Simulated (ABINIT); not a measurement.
# Beyond one shot: MgO (P6_3/mmc), part 3 of 3

How far does self-consistency move the gap of MgO (P6_3/mmc)?

ABINIT 10.8.3; LDA and many-body steps on it, plane waves. Known limits of the many-body steps: not at the basis limit; coarse k mesh.

So far. Step 10 (evGW, cycle 1): Against G0W0 in ABINIT (3×3×4 mesh, 45 bands, screening to 106.1 eV, Godby-Needs plasmon pole), the gap moves by +1.006 eV. Step 13 (evGW, cycle 2): Against the cycle before, the gap moves by +0.108 eV.

### Step 14. Screening, 3×3×4 mesh, 45 bands, screening to 106.1 eV

This step: RPA screening on LDA, plane waves, norm-conserving pseudopotentials.

The input, run.abi:

```
acell 3*1.0 Angstrom
rprim 
  3.486377862706 0.000000000024 0.000000000000
  -1.743188931373 3.019291796283 0.000000000000
  0.000000000000 0.000000000000 4.178041220000
ntypat 2
znucl 12 8
natom 4
typat 1 1 2 2
xred 
  0.666666666667 0.333333333333 0.750000000000
  0.333333333333 0.666666666667 0.250000000000
  0.666666666667 0.333333333333 0.250000000000
  0.333333333333 0.666666666667 0.750000000000
pp_dirpath "pseudos"
pseudos "Mg.upf, O.upf"
ecut 38
ngkpt 3 3 4
nshiftk 1
shiftk 0 0 0
kptopt 1
chksymbreak 0
istwfk *1
occopt 1
irdwfk 1
optdriver 3
nband 45
ecuteps 3.9
inclvkb 2
awtr 1
symchi 1
gwcalctyp 10
mbpt_sciss 3.816 eV
nqptdm 1
qptdm 
  0 0 0
indata_prefix "in"
outdata_prefix "out"
tmpdata_prefix "tmp"
```

On the command line:

```console
$ OMP_NUM_THREADS=1 mpirun -n 4 abinit run.abi > log
```

Numbers of over 12 decimals in the logs are rounded to 6 here.

The program printed:

```text
.Version 10.8.3 of ABINIT. v10.8.2 released Aug 2026.

 Symmetries : space group P6_3/m m c (#194); Bravais hP (primitive hexag.)
[... echo of the input left out ...]
== DATASET  1 ==================================================================
-   mpi_nproc: 4, omp_nthreads: 1 (-1 if OMP is not activated)

--- !DatasetInfo
iteration_state: {dtset: 1, }
dimensions: {natom: 4, nkpt: 9, mband: 45, nsppol: 1, nspinor: 1, nspden: 1, mpw: 3333, }
cutoff_energies: {ecut:  38.0, pawecutdg:  -1.0, }
[...]
[... chi0 elements left out ...]
 For q-point:  0.000010 0.000020 0.000030
  dielectric constant =   2.4340
  dielectric constant without local fields =   2.5619

  Average fulfillment of the sum rule on Im[epsilon] for q-point    1 :     30.44  [%]
[... wings left out ...]
== END DATASET(S) ==============================================================
================================================================================

 -outvars: echo values of variables after computation  --------
           etotal      0.0000000000E+00
            nband          45
             nkpt           9
          spgroup         194
 [... the other variables as echoed above ...]

 Calculation completed.
```

It took 4 s on 4 MPI ranks of Arm Neoverse V1, shared host; peak memory 0.5 GiB; 16 s of CPU time.

This step gave:

```
ε∞ with local fields, on this mesh, along the program's q direction : 2.434
the same without local fields                                       : 2.562
plasma frequency                                                    : 31.67 eV
plane waves in the screening matrix                                 : 109
```

This screening uses the functional's bands under a rigid shift, the mean opening of the cycle before.

### Step 15. Screening, 3×3×4 mesh, 45 bands, screening to 106.1 eV

This step: RPA screening on LDA from quasiparticle energies, plane waves, norm-conserving pseudopotentials.

run.abi, as its differences from that of step 14:

```diff
@@ -31,7 +31,14 @@
 symchi 1
+irdqps 1
 gwcalctyp 10
-mbpt_sciss 3.816 eV
-nqptdm 1
+nqptdm 8
 qptdm 
-  0 0 0
+  0.3333333333 0.0000000000 0.0000000000
+  0.3333333333 0.3333333333 0.0000000000
+  0.0000000000 0.0000000000 0.2500000000
+  0.3333333333 0.0000000000 0.2500000000
+  0.3333333333 0.3333333333 0.2500000000
+  0.0000000000 0.0000000000 0.5000000000
+  0.3333333333 0.0000000000 0.5000000000
+  0.3333333333 0.3333333333 0.5000000000
 indata_prefix "in"
```

The input, mrgscr.stdin:

```
2
merged
q0_SCR
out_SCR
1
```

On the command line:

```console
$ OMP_NUM_THREADS=1 mpirun -n 4 abinit run.abi > log; mrgscr < mrgscr.stdin
```

The program printed:

```text
.Version 10.8.3 of ABINIT. v10.8.2 released Aug 2026.

 Symmetries : space group P6_3/m m c (#194); Bravais hP (primitive hexag.)
[... echo of the input left out ...]
== DATASET  1 ==================================================================
-   mpi_nproc: 4, omp_nthreads: 1 (-1 if OMP is not activated)

--- !DatasetInfo
iteration_state: {dtset: 1, }
dimensions: {natom: 4, nkpt: 9, mband: 45, nsppol: 1, nspinor: 1, nspden: 1, mpw: 3333, }
cutoff_energies: {ecut:  38.0, pawecutdg:  -1.0, }
[...]
q-point number  1        q = ( 0.333333, 0.000000, 0.000000) [r.l.u.]
--------------------------------------------------------------------------------
[... chi0 elements left out ...]
  Average fulfillment of the sum rule on Im[epsilon] for q-point    2 :     42.27  [%]

--------------------------------------------------------------------------------
  q-point number  2        q = ( 0.333333, 0.333333, 0.000000) [r.l.u.]
--------------------------------------------------------------------------------
[... chi0 elements left out ...]
  Average fulfillment of the sum rule on Im[epsilon] for q-point    3 :     38.07  [%]

 [... 6 further q-points ...]
```

Elapsed: 7.6 s, on 4 MPI ranks; peak memory 0.52 GiB.

Numbers from this step:

| Quantity | Value |
| --- | --- |
| plasma frequency | 31.67 eV |
| plane waves in the screening matrix | 109 |

This screening reads the quasiparticle levels of the cycle before.

### Step 16. evGW, cycle 3

This step: evGW on LDA, plane waves, norm-conserving pseudopotentials.

run.abi, as its differences from that of step 15:

```diff
@@ -25,12 +25,10 @@
 irdwfk 1
-optdriver 3
+optdriver 4
 nband 45
-ecuteps 3.9
-inclvkb 2
-awtr 1
-symchi 1
-irdqps 1
 gwcalctyp 10
-nqptdm 8
-qptdm 
+ecutsigx 38
+symsigma 1
+nkptgw 9
+kptgw 
+  0.0000000000 0.0000000000 0.0000000000
   0.3333333333 0.0000000000 0.0000000000
@@ -43,2 +41,16 @@
   0.3333333333 0.3333333333 0.5000000000
+bdgw 
+  11 32
+  11 32
+  11 32
+  11 32
+  11 32
+  11 32
+  11 32
+  11 32
+  11 32
+ecuteps 3.9
+irdscr 1
+ppmodel 1
+irdqps 1
 indata_prefix "in"
```

On the command line:

```console
$ OMP_NUM_THREADS=1 mpirun -n 4 abinit run.abi > log
```

The program printed:

```text
.Version 10.8.3 of ABINIT. v10.8.2 released Aug 2026.

 Symmetries : space group P6_3/m m c (#194); Bravais hP (primitive hexag.)
[... echo of the input left out ...]
== DATASET  1 ==================================================================
-   mpi_nproc: 4, omp_nthreads: 1 (-1 if OMP is not activated)

--- !DatasetInfo
iteration_state: {dtset: 1, }
dimensions: {natom: 4, nkpt: 9, mband: 45, nsppol: 1, nspinor: 1, nspden: 1, mpw: 3333, }
cutoff_energies: {ecut:  38.0, pawecutdg:  -1.0, }
[...]
.  kptgw no:  3; Maximum DeltaE = (   0.007  -0.000) for band index: 20
[...]
.  kptgw no:  8; Maximum DeltaE = (   0.008   0.001) for band index: 21
.  kptgw no:  9; Maximum DeltaE = (   0.009   0.001) for band index: 22

== END DATASET(S) ==============================================================
================================================================================

 -outvars: echo values of variables after computation  --------
           etotal      0.0000000000E+00
            nband          45
             nkpt           9
          spgroup         194
 [... the other variables as echoed above ...]

 Calculation completed.
```

The job ended after 41 s (4 MPI ranks; peak memory 1.3 GiB).

Numbers from this step:

- quasiparticle gap on the mesh: 6.658 eV
- gap of the density functional on the mesh: 3.366 eV
- k of the valence top: 0, 0, 0
- k of the conduction bottom: 0, 0, 0
- least direct quasiparticle gap on the computed points: 6.658 eV

Against the cycle before, the gap moves by +0.015 eV.

### Step 17. Screening, 3×3×4 mesh, 45 bands, screening to 106.1 eV

This step: RPA screening on LDA, plane waves, norm-conserving pseudopotentials.

The input, run.abi:

```
acell 3*1.0 Angstrom
rprim 
  3.486377862706 0.000000000024 0.000000000000
  -1.743188931373 3.019291796283 0.000000000000
  0.000000000000 0.000000000000 4.178041220000
ntypat 2
znucl 12 8
natom 4
typat 1 1 2 2
xred 
  0.666666666667 0.333333333333 0.750000000000
  0.333333333333 0.666666666667 0.250000000000
  0.666666666667 0.333333333333 0.250000000000
  0.333333333333 0.666666666667 0.750000000000
pp_dirpath "pseudos"
pseudos "Mg.upf, O.upf"
ecut 38
ngkpt 3 3 4
nshiftk 1
shiftk 0 0 0
kptopt 1
chksymbreak 0
istwfk *1
occopt 1
irdwfk 1
optdriver 3
nband 45
ecuteps 3.9
inclvkb 2
awtr 1
symchi 1
gwcalctyp 10
mbpt_sciss 3.832 eV
nqptdm 1
qptdm 
  0 0 0
indata_prefix "in"
outdata_prefix "out"
tmpdata_prefix "tmp"
```

The program printed:

```text
.Version 10.8.3 of ABINIT. v10.8.2 released Aug 2026.

 Symmetries : space group P6_3/m m c (#194); Bravais hP (primitive hexag.)
[... echo of the input left out ...]
== DATASET  1 ==================================================================
-   mpi_nproc: 4, omp_nthreads: 1 (-1 if OMP is not activated)

--- !DatasetInfo
iteration_state: {dtset: 1, }
dimensions: {natom: 4, nkpt: 9, mband: 45, nsppol: 1, nspinor: 1, nspden: 1, mpw: 3333, }
cutoff_energies: {ecut:  38.0, pawecutdg:  -1.0, }
[...]
[... chi0 elements left out ...]
 For q-point:  0.000010 0.000020 0.000030
  dielectric constant =   2.4324
  dielectric constant without local fields =   2.5602

  Average fulfillment of the sum rule on Im[epsilon] for q-point    1 :     30.46  [%]
[... wings left out ...]
== END DATASET(S) ==============================================================
================================================================================

 -outvars: echo values of variables after computation  --------
           etotal      0.0000000000E+00
            nband          45
             nkpt           9
          spgroup         194
 [... the other variables as echoed above ...]

 Calculation completed.
```

It took 3.9 s on 4 MPI ranks; peak memory 0.51 GiB; 15 s of CPU time.

This step gave:

```yaml
eps_infinity_with_local_fields_on_this_mesh_along_the_program_s_q_direction: 2.432
the_same_without_local_fields: 2.560
plasma_frequency: 31.67 eV
plane_waves_in_the_screening_matrix: 109
```

This screening uses the functional's bands under a rigid shift, the mean opening of the cycle before.

### Step 18. Screening, 3×3×4 mesh, 45 bands, screening to 106.1 eV

This step: RPA screening on LDA from quasiparticle energies, plane waves, norm-conserving pseudopotentials.

run.abi, as its differences from that of step 17:

```diff
@@ -31,7 +31,14 @@
 symchi 1
+irdqps 1
 gwcalctyp 10
-mbpt_sciss 3.832 eV
-nqptdm 1
+nqptdm 8
 qptdm 
-  0 0 0
+  0.3333333333 0.0000000000 0.0000000000
+  0.3333333333 0.3333333333 0.0000000000
+  0.0000000000 0.0000000000 0.2500000000
+  0.3333333333 0.0000000000 0.2500000000
+  0.3333333333 0.3333333333 0.2500000000
+  0.0000000000 0.0000000000 0.5000000000
+  0.3333333333 0.0000000000 0.5000000000
+  0.3333333333 0.3333333333 0.5000000000
 indata_prefix "in"
```

mrgscr.stdin is that of step 15.

On the command line:

```console
$ OMP_NUM_THREADS=1 mpirun -n 4 abinit run.abi > log; mrgscr < mrgscr.stdin
```

The program printed:

```text
.Version 10.8.3 of ABINIT. v10.8.2 released Aug 2026.

 Symmetries : space group P6_3/m m c (#194); Bravais hP (primitive hexag.)
[... echo of the input left out ...]
== DATASET  1 ==================================================================
-   mpi_nproc: 4, omp_nthreads: 1 (-1 if OMP is not activated)

--- !DatasetInfo
iteration_state: {dtset: 1, }
dimensions: {natom: 4, nkpt: 9, mband: 45, nsppol: 1, nspinor: 1, nspden: 1, mpw: 3333, }
cutoff_energies: {ecut:  38.0, pawecutdg:  -1.0, }
[...]
q-point number  1        q = ( 0.333333, 0.000000, 0.000000) [r.l.u.]
--------------------------------------------------------------------------------
[... chi0 elements left out ...]
  Average fulfillment of the sum rule on Im[epsilon] for q-point    2 :     42.29  [%]

--------------------------------------------------------------------------------
  q-point number  2        q = ( 0.333333, 0.333333, 0.000000) [r.l.u.]
--------------------------------------------------------------------------------
[... chi0 elements left out ...]
  Average fulfillment of the sum rule on Im[epsilon] for q-point    3 :     38.10  [%]

 [... 6 further q-points ...]
```

Run time: 7.3 s. Hardware: 4 MPI ranks; peak memory 0.52 GiB.

Numbers from this step:

```
plasma frequency                    : 31.67 eV
plane waves in the screening matrix : 109
```

This screening reads the quasiparticle levels of the cycle before.

### Step 19. evGW, cycle 4

This step: evGW on LDA, plane waves, norm-conserving pseudopotentials.

run.abi, as its differences from that of step 18:

```diff
@@ -25,12 +25,10 @@
 irdwfk 1
-optdriver 3
+optdriver 4
 nband 45
-ecuteps 3.9
-inclvkb 2
-awtr 1
-symchi 1
-irdqps 1
 gwcalctyp 10
-nqptdm 8
-qptdm 
+ecutsigx 38
+symsigma 1
+nkptgw 9
+kptgw 
+  0.0000000000 0.0000000000 0.0000000000
   0.3333333333 0.0000000000 0.0000000000
@@ -43,2 +41,16 @@
   0.3333333333 0.3333333333 0.5000000000
+bdgw 
+  11 32
+  11 32
+  11 32
+  11 32
+  11 32
+  11 32
+  11 32
+  11 32
+  11 32
+ecuteps 3.9
+irdscr 1
+ppmodel 1
+irdqps 1
 indata_prefix "in"
```

On the command line:

```console
$ OMP_NUM_THREADS=1 mpirun -n 4 abinit run.abi > log
```

The program printed:

```text
.Version 10.8.3 of ABINIT. v10.8.2 released Aug 2026.

 Symmetries : space group P6_3/m m c (#194); Bravais hP (primitive hexag.)
[... echo of the input left out ...]
== DATASET  1 ==================================================================
-   mpi_nproc: 4, omp_nthreads: 1 (-1 if OMP is not activated)

--- !DatasetInfo
iteration_state: {dtset: 1, }
dimensions: {natom: 4, nkpt: 9, mband: 45, nsppol: 1, nspinor: 1, nspden: 1, mpw: 3333, }
cutoff_energies: {ecut:  38.0, pawecutdg:  -1.0, }
[...]
.  kptgw no:  3; Maximum DeltaE = (   0.001   0.000) for band index: 20
[...]
.  kptgw no:  8; Maximum DeltaE = (   0.001   0.000) for band index: 17
.  kptgw no:  9; Maximum DeltaE = (   0.001   0.000) for band index: 19

== END DATASET(S) ==============================================================
================================================================================

 -outvars: echo values of variables after computation  --------
           etotal      0.0000000000E+00
            nband          45
             nkpt           9
          spgroup         194
 [... the other variables as echoed above ...]

 Calculation completed.
```

Wall time 41 s (4 MPI ranks); peak memory 1.3 GiB; 2.7 min of CPU time.

Numbers from this step:

```yaml
quasiparticle_gap_on_the_mesh: 6.661 eV
gap_of_the_density_functional_on_the_mesh: 3.366 eV
k_of_the_valence_top: 0, 0, 0
k_of_the_conduction_bottom: 0, 0, 0
least_direct_quasiparticle_gap_on_the_computed_points: 6.661 eV
```

Against the cycle before, the gap moves by +0.003 eV.

### Step 20. The runs together

Times are wall times on 4 MPI ranks of Arm Neoverse V1, shared host, good to a factor of about two. A run's time includes the screening step that it read.

```tsv
run	mesh	bands	screening cutoff (eV)	DFT gap (eV)	gap on the mesh (eV)	direct (eV)	ε∞ used	time
G0W0	3×3×4	45	106.1	3.366	5.529	5.529	2.98	12 s
evGW0, cycle 1	3×3×4	45	106.1	3.366	5.939	5.939	2.98	50 s
evGW0, cycle 2	3×3×4	45	106.1	3.366	5.881	5.881	2.98	50 s
evGW0, cycle 3	3×3×4	45	106.1	3.366	5.873	5.873	2.98	50 s
evGW, cycle 1	3×3×4	45	106.1	3.366	6.535	6.535	2.52	53 s
evGW, cycle 2	3×3×4	45	106.1	3.366	6.643	6.643	2.44	52 s
evGW, cycle 3	3×3×4	45	106.1	3.366	6.658	6.658	2.43	52 s
evGW, cycle 4	3×3×4	45	106.1	3.366	6.661	6.661	2.43	52 s
```

### Step 21. Results

```
G0W0           : 5.529 eV
evGW0, cycle 1 : 5.939 eV
evGW0, cycle 2 : 5.881 eV
evGW0, cycle 3 : 5.873 eV
evGW, cycle 1  : 6.535 eV
evGW, cycle 2  : 6.643 eV
evGW, cycle 3  : 6.658 eV
evGW, cycle 4  : 6.661 eV
known limits   : not at the basis limit; coarse k mesh
```

In words: Only the bands that the input lists are updated; the others, empty or deep, keep the functional's energies or take a rigid shift. The evGW loop starts from the last levels of evGW0, so its cycles and time come on top of those. evGW0 ends at 5.87 eV, +0.34 eV from G0W0, after 3 cycles that took 2 min beside the first screening; the last moved the gap by 0.008 eV. evGW ends at 6.66 eV, +1.13 eV from G0W0, after 4 cycles that took 3.5 min beside the first screening; the last moved the gap by 0.003 eV. The first cycle of evGW0 takes the full correction, without the factor Z, so it overshoots the one-shot value. Bands and cutoff are finite, so the gap is not at the basis limit. The miss can reach some tenths of an eV and take either sign; the mesh is an error of its own. The 3×3×4 mesh is coarse for this cell, which bears on the long-range parts of exchange and screening. In the updated screening the q = 0 part is built from Kohn-Sham bands under a rigid shift, the other q from the quasiparticle levels.

[Paths, hosts, dates, memory and timing lines, banners, echoed tables and standing remarks are left out of the program output.]

[Logs are printed without paths, hosts, clocks, repeated set-up lines and the standing remarks that a program may print on its own settings, such as how far it seeks lower states.]

[Runs of the session that timed out or met a known fault of the program may be left out.]

[Hosts, paths, dates, database ids (printed as entryN), source tags and the programs' standing remarks are cut or masked in the printed files.]

[G0W0 gaps are taken among the corrected bands and points alone; a level outside them can change the order at an edge.]

[Where the unnamed code stands beside ABINIT at settings called matched, ABINIT's density can come from a denser mesh and the files from another edition; pairs whose starting gaps differed by over 0.03 eV were left out, so agreement reads better than it is.]
